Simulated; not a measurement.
**H_O in Li2O (Fm-3m), charge −1**

How does the lattice of Li2O (Fm-3m) respond to H_O at charge −1, and which states lie at the filling edge? The model is a cell of 81 host atoms with 1 O taken out and 1 H put in.

Program: an electronic-structure code. Level of theory: plane-wave PAW DFT, PBEsol and r2SCAN; relaxation and single points of a defect supercell at fixed charge in a uniform background. Results are calculated unless marked as measured.

**1. The structure**

The cell holds 81 atoms: 54 Li, 26 O and 1 H. Cell: a = 9.712 Å, b = 9.712 Å, c = 9.712 Å, α = 60.0°, β = 60.0°, γ = 60.0°. It derives from Li2O (space group Fm-3m). Nearest the centre at fractional (0.667, 0.333, 0.667): H72 at 0.00 Å, Li62 at 1.98 Å, Li44 at 1.98 Å, Li58 at 1.98 Å, Li40 at 1.98 Å, Li31 at 1.98 Å, Li68 at 1.98 Å, Li34 at 1.98 Å. The cell carries charge −1.

Screening for the image-charge correction: ε∞ = 2.94, ε0 = 7.44, from a response run on this crystal (DFPT, PBEsol) at that run's own cell.

The cell's shortest repeat is 9.7 Å.

**2. Relaxation, PBEsol**

Random displacements of about 0.05 Å break the site symmetry at the start, so that the relaxation can reach a distorted minimum if there is one. Forces are taken at one point at (¼, ¼, ¼). The cell holds 1 electron more than the neutral one, with a uniform background that keeps it neutral on the whole.

Input file qm1.relax/input.yaml:

```yaml
crystal:
  lattice:
    - [0.0, 6.86718926, 6.86718926]
    - [6.86718926, 0.0, 6.86718926]
    - [6.86718926, 6.86718926, 0.0]
  atoms:
    - { symbol: Li, position: [0.25, 0.25, 0.25] }
    - { symbol: Li, position: [0.08333333, 0.08333333, 0.08333333] }
    - { symbol: O, position: [0.0, 0.0, 0.0] }
    - { symbol: Li, position: [0.25, 0.25, 0.58333333] }
    - { symbol: Li, position: [0.08333333, 0.08333333, 0.41666667] }
    - { symbol: O, position: [0.0, 0.0, 0.33333333] }
    - { symbol: Li, position: [0.25, 0.25, 0.91666667] }
    - { symbol: Li, position: [0.08333333, 0.08333333, 0.75] }
    - { symbol: O, position: [0.0, 0.0, 0.66666667] }
    - { symbol: Li, position: [0.25, 0.58333333, 0.25] }
    - { symbol: Li, position: [0.08333333, 0.41666667, 0.08333333] }
    - { symbol: O, position: [0.0, 0.33333333, 0.0] }
    - { symbol: Li, position: [0.25, 0.58333333, 0.58333333] }
    - { symbol: Li, position: [0.08333333, 0.41666667, 0.41666667] }
    - { symbol: O, position: [0.0, 0.33333333, 0.33333333] }
    - { symbol: Li, position: [0.25, 0.58333333, 0.91666667] }
    - { symbol: Li, position: [0.08333333, 0.41666667, 0.75] }
    - { symbol: O, position: [0.0, 0.33333333, 0.66666667] }
    - { symbol: Li, position: [0.25, 0.91666667, 0.25] }
    - { symbol: Li, position: [0.08333333, 0.75, 0.08333333] }
    - { symbol: O, position: [0.0, 0.66666667, 0.0] }
    - { symbol: Li, position: [0.25, 0.91666667, 0.58333333] }
    - { symbol: Li, position: [0.08333333, 0.75, 0.41666667] }
    - { symbol: O, position: [0.0, 0.66666667, 0.33333333] }
    - { symbol: Li, position: [0.25, 0.91666667, 0.91666667] }
    - { symbol: Li, position: [0.08333333, 0.75, 0.75] }
    - { symbol: O, position: [0.0, 0.66666667, 0.66666667] }
    - { symbol: Li, position: [0.58333333, 0.25, 0.25] }
    - { symbol: Li, position: [0.41666667, 0.08333333, 0.08333333] }
    - { symbol: O, position: [0.33333333, 0.0, 0.0] }
    - { symbol: Li, position: [0.58333333, 0.25, 0.58333333] }
    - { symbol: Li, position: [0.41666667, 0.08333333, 0.41666667] }
    - { symbol: O, position: [0.33333333, 0.0, 0.33333333] }
    - { symbol: Li, position: [0.58333333, 0.25, 0.91666667] }
    - { symbol: Li, position: [0.41666667, 0.08333333, 0.75] }
    - { symbol: O, position: [0.33333333, 0.0, 0.66666667] }
    - { symbol: Li, position: [0.58333333, 0.58333333, 0.25] }
    - { symbol: Li, position: [0.41666667, 0.41666667, 0.08333333] }
    - { symbol: O, position: [0.33333333, 0.33333333, 0.0] }
    - { symbol: Li, position: [0.58333333, 0.58333333, 0.58333333] }
    - { symbol: Li, position: [0.41666667, 0.41666667, 0.41666667] }
    - { symbol: O, position: [0.33333333, 0.33333333, 0.33333333] }
    - { symbol: Li, position: [0.58333333, 0.58333333, 0.91666667] }
    - { symbol: Li, position: [0.41666667, 0.41666667, 0.75] }
    - { symbol: O, position: [0.33333333, 0.33333333, 0.66666667] }
    - { symbol: Li, position: [0.58333333, 0.91666667, 0.25] }
    - { symbol: Li, position: [0.41666667, 0.75, 0.08333333] }
    - { symbol: O, position: [0.33333333, 0.66666667, 0.0] }
    - { symbol: Li, position: [0.58333333, 0.91666667, 0.58333333] }
    - { symbol: Li, position: [0.41666667, 0.75, 0.41666667] }
    - { symbol: O, position: [0.33333333, 0.66666667, 0.33333333] }
    - { symbol: Li, position: [0.58333333, 0.91666667, 0.91666667] }
    - { symbol: Li, position: [0.41666667, 0.75, 0.75] }
    - { symbol: O, position: [0.33333333, 0.66666667, 0.66666667] }
    - { symbol: Li, position: [0.91666667, 0.25, 0.25] }
    - { symbol: Li, position: [0.75, 0.08333333, 0.08333333] }
    - { symbol: O, position: [0.66666667, 0.0, 0.0] }
    - { symbol: Li, position: [0.91666667, 0.25, 0.58333333] }
    - { symbol: Li, position: [0.75, 0.08333333, 0.41666667] }
    - { symbol: O, position: [0.66666667, 0.0, 0.33333333] }
    - { symbol: Li, position: [0.91666667, 0.25, 0.91666667] }
    - { symbol: Li, position: [0.75, 0.08333333, 0.75] }
    - { symbol: O, position: [0.66666667, 0.0, 0.66666667] }
    - { symbol: Li, position: [0.91666667, 0.58333333, 0.25] }
    - { symbol: Li, position: [0.75, 0.41666667, 0.08333333] }
    - { symbol: O, position: [0.66666667, 0.33333333, 0.0] }
    - { symbol: Li, position: [0.91666667, 0.58333333, 0.58333333] }
    - { symbol: Li, position: [0.75, 0.41666667, 0.41666667] }
    - { symbol: O, position: [0.66666667, 0.33333333, 0.33333333] }
    - { symbol: Li, position: [0.91666667, 0.58333333, 0.91666667] }
    - { symbol: Li, position: [0.75, 0.41666667, 0.75] }
    - { symbol: H, position: [0.66666667, 0.33333333, 0.66666667] }
    - { symbol: Li, position: [0.91666667, 0.91666667, 0.25] }
    - { symbol: Li, position: [0.75, 0.75, 0.08333333] }
    - { symbol: O, position: [0.66666667, 0.66666667, 0.0] }
    - { symbol: Li, position: [0.91666667, 0.91666667, 0.58333333] }
    - { symbol: Li, position: [0.75, 0.75, 0.41666667] }
    - { symbol: O, position: [0.66666667, 0.66666667, 0.33333333] }
    - { symbol: Li, position: [0.91666667, 0.91666667, 0.91666667] }
    - { symbol: Li, position: [0.75, 0.75, 0.75] }
    - { symbol: O, position: [0.66666667, 0.66666667, 0.66666667] }
  host:
    repeats: [3, 3, 3]
    atoms:
      - { symbol: Li, position: [0.75, 0.75, 0.75] }
      - { symbol: Li, position: [0.25, 0.25, 0.25] }
      - { symbol: O, position: [0.0, 0.0, 0.0] }
total_charge: -1
basis:
  ecutwfc: 420
  xc_grid: 2
hamiltonian:
  xc: pbesol
  pseudopotentials: { kind: paw, paw: { folder: soft_1 }, xc_functional: pbe }
kpoints:
  mp_grid: { grid: [1, 1, 1], shift: [0.25, 0.25, 0.25] }
scf:
  occupations: { method: fixed }
  max_iter: 80
output:
  forces: true
  charged_corrections:
    epsilon: 2.94
    static_epsilon: 7.44
    defect_position: [0.666667, 0.333333, 0.666667]
relax:
  f_tol: 0.02
  max_steps: 80
  random_displacement: { amplitude: 0.05, seed: 1299 }
checkpoint:
  write: "../qm1.relax.run"
  compress: false
  write_wavefunctions: true
  write_every: 100000
```

Run with:

```
$ dft run input.yaml --threads 4 --pin off --max-ram 7536MiB --backend cpu --events-out ev --progress --plain --runs-dir out
```

Numbers of over 12 decimals in the logs are rounded to 6 here.

Log:

```text
[... repeated set-up lines and file paths are left out, and long positions are rounded to six places ...]
Engine: dft, aarch64-unknown-linux-gnu
Pseudopotentials: kind: paw
Pseudopotential: Li, paw, valence charge 3, recommended cutoff 420 eV (normal), soft_1/Li.paw
Pseudopotential: O, paw, valence charge 6, recommended cutoff 420 eV (normal), soft_1/O.paw
Pseudopotential: H, paw, valence charge 1, recommended cutoff 420 eV (normal), soft_1/H.paw
Functional definition: PBEsol
  exchange = pbesol_x
  correlation = pbesol_c
Crystal: 81 atoms, lattice volume = 647.690 Å³
Basis set: ecut = 420 eV, 12627 PW (Γ), exchange–correlation on 144×144×144 points (8 copies of the dense FFT grid, shifted against one another)
Bands: 241, of which v1, the nominal top of the filled ones, is band 160 counted from 1 (159 counted from 0)
Symmetry: 1 space group operations
k-points: 1
Non-local potential: Li, projectors of the file, l = 0: 3, l = 1: 2, l = 2: 1
Non-local potential: O, projectors of the file, l = 0: 2, l = 1: 2, l = 2: 1
Non-local potential: H, projectors of the file, l = 0: 2, l = 1: 1
PAW form: soft (Blöchl's): semilocal exchange-correlation on the pseudo side does not see the compensation charge
PAW frozen core: O, regenerated for the run's functional, and the local potential with it (the file was generated under x = pbe(κ = 0.804, μ = 0.219515), c = pbe(β = 0.066725))
PAW one-centre angular grid: Li, 110 points (default); XC on 64 Gauss nodes
PAW one-centre angular grid: O, 110 points (default); XC on 64 Gauss nodes
PAW one-centre angular grid: H, 110 points (default); XC on 64 Gauss nodes
Initial density: superposition of atomic densities (chi_scale 0.1, normalization cell, long waves kept (reshape's long-wave potential 0.43 eV rms))
Initial wavefunctions: pseudopotential atomic-orbital guess
Functional: x = pbesol(κ = 0.804, μ = 0.123457), c = pbesol(β = 0.046)
SCF iter   1: F=—  HF=-25628.277186 eV  |F-HF|=—  |Δ(HF+E_count)|=         —  Δρ=5.33e-2  dr2=1.61e1  ethr=3.10e-3  ⟨swp⟩=4.0  Hψ=736  notcnv=0  defer=77
preconditioner: auto → Resta (q_TF=auto, 2.426 Å⁻¹)  ε∞=3.0  [insulator: Δε(μ)=0.096 eV  Ē_g=15.192 eV  n_scr=168 (ndim 8)  ℏωp=21.2 eV  f_vac=0.000  ε∞_Penn≈3.0]
SCF iter   2: F=—  HF=-25627.123070 eV  |F-HF|=—  |Δ(HF+E_count)|=    1.15e0  Δρ=2.76e-2  dr2=5.32e0  ethr=3.10e-3  ⟨swp⟩=2.0  Hψ=273  notcnv=0  defer=76
SCF iter   3: F=—  HF=-25627.703210 eV  |F-HF|=—  |Δ(HF+E_count)|=   5.80e-1  Δρ=1.56e-2  dr2=2.01e0  ethr=1.66e-3  ⟨swp⟩=2.0  Hψ=253  notcnv=0  defer=78
SCF iter   4: F=—  HF=-25627.701933 eV  |F-HF|=—  |Δ(HF+E_count)|=   1.28e-3  Δρ=7.52e-3  dr2=4.20e-1  ethr=6.28e-4  ⟨swp⟩=2.0  Hψ=247  notcnv=0  defer=79
SCF iter   5: F=—  HF=-25627.659282 eV  |F-HF|=—  |Δ(HF+E_count)|=   4.27e-2  Δρ=2.74e-3  dr2=8.69e-2  ethr=1.31e-4  ⟨swp⟩=2.0  Hψ=248  notcnv=0  defer=79
SCF iter   6: F=—  HF=-25627.659199 eV  |F-HF|=—  |Δ(HF+E_count)|=   8.32e-5  Δρ=1.02e-3  dr2=7.63e-3  ethr=2.72e-5  ⟨swp⟩=3.0  Hψ=249  notcnv=0  defer=79
SCF iter   7: F=—  HF=-25627.660945 eV  |F-HF|=—  |Δ(HF+E_count)|=   1.75e-3  Δρ=7.96e-4  dr2=3.63e-3  ethr=2.38e-6  ⟨swp⟩=2.0  Hψ=344  notcnv=0  defer=79
SCF iter   8: F=—  HF=-25627.660615 eV  |F-HF|=—  |Δ(HF+E_count)|=   3.30e-4  Δρ=2.48e-4  dr2=9.99e-4  ethr=1.13e-6  ⟨swp⟩=2.0  Hψ=260  notcnv=0  defer=79
SCF iter   9: F=—  HF=-25627.660590 eV  |F-HF|=—  |Δ(HF+E_count)|=   2.54e-5  Δρ=8.35e-5  dr2=5.43e-5  ethr=3.12e-7  ⟨swp⟩=2.0  Hψ=245  notcnv=0  defer=79
SCF iter  10: F=—  HF=-25627.660593 eV  |F-HF|=—  |Δ(HF+E_count)|=   3.21e-6  Δρ=3.41e-5  dr2=1.40e-5  ethr=1.70e-8  ⟨swp⟩=2.0  Hψ=260  notcnv=0  defer=79
SCF iter  11: F=-25627.660594 eV  HF=-25627.660594 eV  |F-HF|=9.19e-8  |Δ(HF+E_count)|=   7.73e-7  Δρ=9.46e-6  dr2=5.22e-7  ethr=3.12e-9  ⟨swp⟩=3.0  Hψ=485  notcnv=0
SCF 1 converged in 11 iterations: F = -25627.660594 eV  dr2 = 5.22e-7
  greatest PAW one-centre occupation: 1.000 electrons in one spin orbital (limit 2), on the Li atom at site 79 (counted from 0), in its partial waves of l = 0
relax step   1: F+E_penalty+E_count = -25627.66059372 eV  Δ(F+E_penalty+E_count) = +0.000e0 eV  max|allowed force component| = 9.913e-1 eV/Å  Δτ_max = 0.0000 Å  (11 SCF iters, dr2 threshold 1.00e-5 eV, accepted)
[... the SCF cycles and remarks between the steps are left out from here to the last step ...]
relax step   2: F+E_penalty+E_count = -25628.35051693 eV  Δ(F+E_penalty+E_count) = -6.899e-1 eV  max|allowed force component| = 3.459e-1 eV/Å  Δτ_max = 0.1612 Å  (5 SCF iters, dr2 threshold 6.14e-5 eV, accepted)
relax step   3: F+E_penalty+E_count = -25628.69800363 eV  Δ(F+E_penalty+E_count) = -3.475e-1 eV  max|allowed force component| = 2.570e-1 eV/Å  Δτ_max = 0.1585 Å  (6 SCF iters, dr2 threshold 7.48e-6 eV, accepted)
relax step   4: F+E_penalty+E_count = -25628.85276049 eV  Δ(F+E_penalty+E_count) = -1.548e-1 eV  max|allowed force component| = 3.293e-1 eV/Å  Δτ_max = 0.1952 Å  (6 SCF iters, dr2 threshold 8.04e-6 eV, accepted)
relax step   5: F+E_penalty+E_count = -25628.96589133 eV  Δ(F+E_penalty+E_count) = -1.131e-1 eV  max|allowed force component| = 1.733e-1 eV/Å  Δτ_max = 0.1970 Å  (6 SCF iters, dr2 threshold 5.99e-5 eV, accepted)
relax step   6: F+E_penalty+E_count = -25629.02690897 eV  Δ(F+E_penalty+E_count) = -6.102e-2 eV  max|allowed force component| = 3.562e-1 eV/Å  Δτ_max = 0.2000 Å  (7 SCF iters, dr2 threshold 8.32e-6 eV, accepted)
relax step   7: F+E_penalty+E_count = -25629.04984953 eV  Δ(F+E_penalty+E_count) = -2.294e-2 eV  max|allowed force component| = 9.537e-2 eV/Å  Δτ_max = 0.0542 Å  (5 SCF iters, dr2 threshold 3.52e-5 eV, accepted)
relax step   8: F+E_penalty+E_count = -25629.05105558 eV  Δ(F+E_penalty+E_count) = -1.206e-3 eV  max|allowed force component| = 6.168e-2 eV/Å  Δτ_max = 0.0620 Å  (7 SCF iters, dr2 threshold 6.52e-7 eV, accepted)
relax step   9: F+E_penalty+E_count = -25629.05723767 eV  Δ(F+E_penalty+E_count) = -6.182e-3 eV  max|allowed force component| = 1.982e-2 eV/Å  Δτ_max = 0.0386 Å  (7 SCF iters, accepted)
relax step  10: F+E_penalty+E_count = -25629.05739998 eV  Δ(F+E_penalty+E_count) = -1.623e-4 eV  max|allowed force component| = 2.003e-2 eV/Å  Δτ_max = 0.0051 Å  (5 SCF iters, accepted)
relax step  11: F+E_penalty+E_count = -25629.05791714 eV  Δ(F+E_penalty+E_count) = -5.172e-4 eV  max|allowed force component| = 1.500e-2 eV/Å  Δτ_max = 0.0293 Å  (7 SCF iters, accepted)
relax step  12: F+E_penalty+E_count = -25629.05816913 eV  Δ(F+E_penalty+E_count) = -2.520e-4 eV  max|allowed force component| = 1.179e-2 eV/Å  Δτ_max = 0.0046 Å  (5 SCF iters, accepted)
relax step  13: F+E_penalty+E_count = -25629.05839269 eV  Δ(F+E_penalty+E_count) = -2.236e-4 eV  max|allowed force component| = 1.332e-2 eV/Å  Δτ_max = 0.0072 Å  (5 SCF iters, accepted)
relax step  14: F+E_penalty+E_count = -25629.06899628 eV  Δ(F+E_penalty+E_count) = -1.060e-2 eV  max|allowed force component| = 1.580e-1 eV/Å  Δτ_max = 0.1952 Å  (8 SCF iters, accepted)
relax step  15: F+E_penalty+E_count = -25629.10869731 eV  Δ(F+E_penalty+E_count) = -3.970e-2 eV  max|allowed force component| = 3.240e-1 eV/Å  Δτ_max = 0.1936 Å  (5 SCF iters, dr2 threshold 2.50e-5 eV, accepted)
relax step  16: F+E_penalty+E_count = -25629.20428703 eV  Δ(F+E_penalty+E_count) = -9.559e-2 eV  max|allowed force component| = 5.104e-1 eV/Å  Δτ_max = 0.1947 Å  (5 SCF iters, dr2 threshold 1.00e-4 eV, accepted)
relax step  17: F+E_penalty+E_count = -25629.38063591 eV  Δ(F+E_penalty+E_count) = -1.763e-1 eV  max|allowed force component| = 7.162e-1 eV/Å  Δτ_max = 0.1949 Å  (5 SCF iters, dr2 threshold 1.00e-4 eV, accepted)
relax step  18: F+E_penalty+E_count = -25629.61501433 eV  Δ(F+E_penalty+E_count) = -2.344e-1 eV  max|allowed force component| = 8.922e-1 eV/Å  Δτ_max = 0.1914 Å  (5 SCF iters, dr2 threshold 1.00e-4 eV, accepted)
relax step  19: F+E_penalty+E_count = -25629.88655622 eV  Δ(F+E_penalty+E_count) = -2.715e-1 eV  max|allowed force component| = 9.410e-1 eV/Å  Δτ_max = 0.1928 Å  (5 SCF iters, dr2 threshold 1.00e-4 eV, accepted)
relax step  20: F+E_penalty+E_count = -25630.15530029 eV  Δ(F+E_penalty+E_count) = -2.687e-1 eV  max|allowed force component| = 7.875e-1 eV/Å  Δτ_max = 0.1999 Å  (5 SCF iters, dr2 threshold 1.00e-4 eV, accepted)
relax step  21: F+E_penalty+E_count = -25630.40572843 eV  Δ(F+E_penalty+E_count) = -2.504e-1 eV  max|allowed force component| = 4.402e-1 eV/Å  Δτ_max = 0.1970 Å  (5 SCF iters, dr2 threshold 1.00e-4 eV, accepted)
relax step  22: F+E_penalty+E_count = -25630.48611151 eV  Δ(F+E_penalty+E_count) = -8.038e-2 eV  max|allowed force component| = 1.755e-1 eV/Å  Δτ_max = 0.1949 Å  (5 SCF iters, dr2 threshold 6.05e-5 eV, accepted)
relax step  23: F+E_penalty+E_count = -25630.49979058 eV  Δ(F+E_penalty+E_count) = -1.368e-2 eV  max|allowed force component| = 1.525e-1 eV/Å  Δτ_max = 0.1011 Å  (6 SCF iters, dr2 threshold 4.90e-6 eV, accepted)
relax step  24: F+E_penalty+E_count = -25630.52071947 eV  Δ(F+E_penalty+E_count) = -2.093e-2 eV  max|allowed force component| = 1.589e-2 eV/Å  Δτ_max = 0.0355 Å  (5 SCF iters, dr2 threshold 3.70e-6 eV, accepted)
iter 1 solved again at ethr=9.74e-10 eV; its pass at ethr=3.10e-3 eV (dr2=3.12e-6 eV) is discarded
SCF iter   1: F=—  HF=-25630.520869 eV  |F-HF|=—  |Δ(HF+E_count)|=         —  Δρ=2.49e-5  dr2=3.12e-6  ethr=9.74e-10  ⟨swp⟩=1.0  Hψ=552  notcnv=0  defer=76
SCF iter   2: F=—  HF=-25630.520721 eV  |F-HF|=—  |Δ(HF+E_count)|=   1.47e-4  Δρ=8.88e-6  dr2=4.14e-7  ethr=9.74e-10  ⟨swp⟩=2.0  Hψ=271  notcnv=0  defer=76
SCF iter   3: F=—  HF=-25630.520721 eV  |F-HF|=—  |Δ(HF+E_count)|=   1.89e-8  Δρ=4.01e-6  dr2=1.05e-7  ethr=3.13e-11  ⟨swp⟩=3.0  Hψ=511  notcnv=0
SCF iter   4: F=-25630.520721 eV  HF=-25630.520721 eV  |F-HF|=3.24e-9  |Δ(HF+E_count)|=   3.29e-8  Δρ=1.06e-6  dr2=6.01e-9  ethr=3.13e-11  ⟨swp⟩=3.0  Hψ=565  notcnv=0
SCF 25 converged in 4 iterations: F = -25630.520721 eV  dr2 = 6.01e-9
relax step  25: F+E_penalty+E_count = -25630.52072127 eV  Δ(F+E_penalty+E_count) = -1.800e-6 eV  max|allowed force component| = 1.592e-2 eV/Å  Δτ_max = 0.0000 Å  (4 SCF iters, accepted)
NSCF: frozen V_eff on 1 k-points
the band table was solved once a step of the walk had ended and its energy, with any forces and stress, was formed, with the checks that follow a solve (1166 applications of the Hamiltonian). They found nothing against the state; [...]
SCF converged after 4 iterations
Free energy (F): -25630.520721 eV
Harris-Foulkes:  -25630.520721 eV  (|F-HF|=3.24e-9)
Internal energy: -25630.520721 eV  (E = F + TS)
E sigma→0 (E₀):  -25630.520721 eV
Fermi energy:    5.992885 eV
--- Per-component energies (eV) ---
  E_band       = -4618.766788
  E_kinetic    = 5389.815989
  E_local      = -15537.053318  (includes V_loc(G=0)·N_el)
  E_nonlocal   = 338.912202
  E_hartree    = 5146.093909
  E_xc         = -2390.019074
  E_vxc        = -3077.702641  (∫ρ·V_xc dr)
  E_paw        = -5309.810705  (= ΣΔE_a)
  E_vpaw       = -2024.964603  (= ΣTr[D̂ρ^β])
  E_aug_tail   = 0.035054  (compensation charges beyond the density's cutoff)
  E_ewald      = -13269.412264
  E_core_change = 0.917486  (= ΣΔE_core)
  E_smearing   = -0.000000  (= −TS)
  E_closure    = -0.000000  (closes the sum)
  E_deformation_potential = -17.651036  (in the stress; not in F)
  Σ components = -25630.520721   (vs F -25630.520721, Δ=0.00e0)
--- Forces (eV/Å), atoms counted from 1 ---
  atom   1  Li     0.00082694     0.00157680     0.00021617
  atom   2  Li     0.00100534     0.00127051    -0.00039065
  [... 28 atoms left out ...]
  atom  31  Li    -0.00302730     0.00252671     0.00290551
  [... 2 atoms left out ...]
  atom  34  Li     0.00285480    -0.00012348     0.00245870
  [... 5 atoms left out ...]
  atom  40  Li    -0.00013752     0.00516522     0.00364927
  [... 3 atoms left out ...]
  atom  44  Li     0.00009343    -0.00224938    -0.00656652
  [... 13 atoms left out ...]
  atom  58  Li     0.00429383     0.00288209     0.01000503
  [... 3 atoms left out ...]
  atom  62  Li     0.00178477     0.00136025    -0.00538090
  [... 3 atoms left out ...]
  atom  66  O      0.00175293    -0.00376913    -0.00381195
  [... 1 atom left out ...]
  atom  68  Li     0.00150526    -0.00040973     0.00111210
  [... 2 atoms left out ...]
  atom  71  Li     0.00227064    -0.00107243     0.00132228
  atom  72  H      0.00519488     0.00335723     0.00240281
  [... 9 atoms left out ...]
  max |Σ_I F_I| component: 1.82e-5 eV/Å
--- Charged-cell corrections in eV (Makov–Payne, q = -1.000 e, ε = 7.440) ---
  F (periodic)     = -25630.520721  (uncorrected; the corrections below are reported, never added to it)
  E_corr1          = +0.323047  (monopole, q²α_M/2εL)
  F Makov-Payne    = -25630.197674  (F + E_corr1; no measured alignment; for a localised charge, not one spread in a band: unchecked)
  no potential alignment in this run, which stands beside a crystal: run the host's input off dft write-host-input, and read the two finished runs by dft place-levels (neither reads a slab, a wire or a sheet, whose cell leaves a vacuum)
--- Band table (eV) ---
  k-point 0: bands = ["-39.4974", "-39.4755", "-39.4123", "-39.4099", [... 233 left out ...] "16.0190", "16.0826", "16.1076", "16.1334"]
--- Relaxed structure (25 steps of the walk, 25 accepted, 0 SCFs on fresh bases) ---
  F+E_penalty+E_count = -25630.52072127 eV   max|allowed force component| = 1.592e-2 eV/Å
  atoms:
    - { symbol: Li, position: [0.251501, 0.247066, 0.248508] }
    - { symbol: Li, position: [0.085519, 0.080857, 0.081296] }
    [... 28 atoms left out ...]
    - { symbol: Li, position: [0.581216, 0.245341, 0.579408] }
    [... 2 atoms left out ...]
    - { symbol: Li, position: [0.578420, 0.256302, 0.919561] }
    [... 5 atoms left out ...]
    - { symbol: Li, position: [0.578320, 0.585521, 0.590430] }
    [... 3 atoms left out ...]
    - { symbol: Li, position: [0.413602, 0.420935, 0.754909] }
    [... 13 atoms left out ...]
    - { symbol: Li, position: [0.926986, 0.245085, 0.579285] }
    [... 3 atoms left out ...]
    - { symbol: Li, position: [0.754355, 0.071986, 0.752031] }
    [... 3 atoms left out ...]
    - { symbol: O, position: [0.677443, 0.321868, 0.009567] }
    [... 1 atom left out ...]
    - { symbol: Li, position: [0.754296, 0.418049, 0.406018] }
    [... 2 atoms left out ...]
    - { symbol: Li, position: [0.743102, 0.420846, 0.754953] }
    - { symbol: H, position: [0.510767, 0.489097, 0.823112] }
    [... 9 atoms left out ...]
```

The job ended after 2.5 min (4 threads of Arm Neoverse V1, shared host; peak memory 1.2 GiB; 9.2 min of CPU time).

(Continued in part 2 of 2.)

[Logs are printed without paths, hosts, clocks, repeated set-up lines and the standing remarks that a program may print on its own settings, such as how far it seeks lower states.]

[Hosts, paths, dates, database ids (printed as entryN), source tags and the programs' standing remarks are cut or masked in the printed files.]

[A defect's name tells the site on which it was built; relaxed atoms can leave that site.]

[For some hosts the program warned that the k-mesh of the response run may be too coarse for force constants and the static dielectric constant; such warnings are not shown here.]
